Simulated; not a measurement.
Consider B2O3 (P3_121).

```yaml
crystal:
  lattice:
    - [4.33580, 0.00000, 0.00000]
    - [-2.16790, 3.75491, 0.00000]
    - [0.00000, 0.00000, 8.33970]
  atoms:
    - { symbol: B, position: [0.39540, 0.22990, 0.22440] }
    - { symbol: B, position: [0.77010, 0.16550, 0.55773] }
    - { symbol: B, position: [0.83450, 0.60460, 0.89107] }
    - { symbol: B, position: [0.22990, 0.39540, 0.77560] }
    - { symbol: B, position: [0.16550, 0.77010, 0.44227] }
    - { symbol: B, position: [0.60460, 0.83450, 0.10893] }
    - { symbol: O, position: [0.60090, 0.14770, 0.12820] }
    - { symbol: O, position: [0.85230, 0.45320, 0.46153] }
    - { symbol: O, position: [0.54680, 0.39910, 0.79487] }
    - { symbol: O, position: [0.14770, 0.60090, 0.87180] }
    - { symbol: O, position: [0.45320, 0.85230, 0.53847] }
    - { symbol: O, position: [0.39910, 0.54680, 0.20513] }
    - { symbol: O, position: [0.16070, 0.00000, 0.33333] }
    - { symbol: O, position: [0.00000, 0.16070, 0.66667] }
    - { symbol: O, position: [0.83930, 0.83930, 0.00000] }
```

The cell and positions come from the Crystallography Open Database and are kept as given unless a step says otherwise.

Gaps computed with an electronic-structure code without a self-energy: LDA 6.32 eV, r2SCAN 7.40 eV and PBE0 9.30 eV. The mean ε∞ by LDA perturbation theory is 2.89.

**Question.** Estimate the G0W0@LDA gap with 6×6×2 mesh, 744 empty bands, screening to 180 eV, PAW set soft_1 files.

About 9.42 eV: on its mesh the run moves the gap from 6.33 eV by +3.10 eV. Among the scalar-relativistic levels given, PBE0 is nearest (−0.12 eV). One-shot corrections scale roughly with one over ε∞, here 0.35. Bands and cutoff are finite, so the gap is not at the basis limit. The miss can reach some tenths of an eV and take either sign; the mesh is an error of its own. The 6×6×2 mesh is coarse for this cell (its supercell is 17 Å along the shortest edge). The RPA ε∞ on it, from the LDA start, is 2.76 and 2.82; such meshes misread the long-range screening, most where the gap is narrow.

Measured cost of this study's runs, whether or not they are used above (B2O3, 15 atoms), all on 1 × NVIDIA H100 80GB HBM3 (shared by up to 6 runs) with 3 threads of AMD EPYC 7R13 (Zen 3), shared host:

| run | level | k-mesh | cutoff | empty bands | screening cutoff | frequencies | wall time |
| --- | --- | --- | --- | --- | --- | --- | --- |
| SCF and bands | LDA | 6×6×4 | 420 eV | – | – | – | 12 s |
| G0W0 | LDA | 6×6×2 | 420 eV | 744 | 180 eV | contour deformation | 87 s |
| SCF and bands | r2SCAN | 6×6×4 | 500 eV | – | – | – | 10 s |
| dielectric response | LDA | 6×6×4 | 420 eV | – | – | – | 36 s |
| SCF and bands | PBE0 | 6×6×2 | 420 eV | – | – | – | 48 s |

[Paths, hosts, dates, memory and timing lines, banners, echoed tables and standing remarks are left out of the program output.]

[Logs are printed without paths, hosts, clocks, repeated set-up lines and the standing remarks that a program may print on its own settings, such as how far it seeks lower states.]

[Runs of the session that timed out or met a known fault of the program may be left out.]

[Cells called generated may have been cut or substituted from an entry of the Crystallography Open Database or the Materials Project.]

[Hosts, paths, dates, database ids (printed as entryN), source tags and the programs' standing remarks are cut or masked in the printed files.]
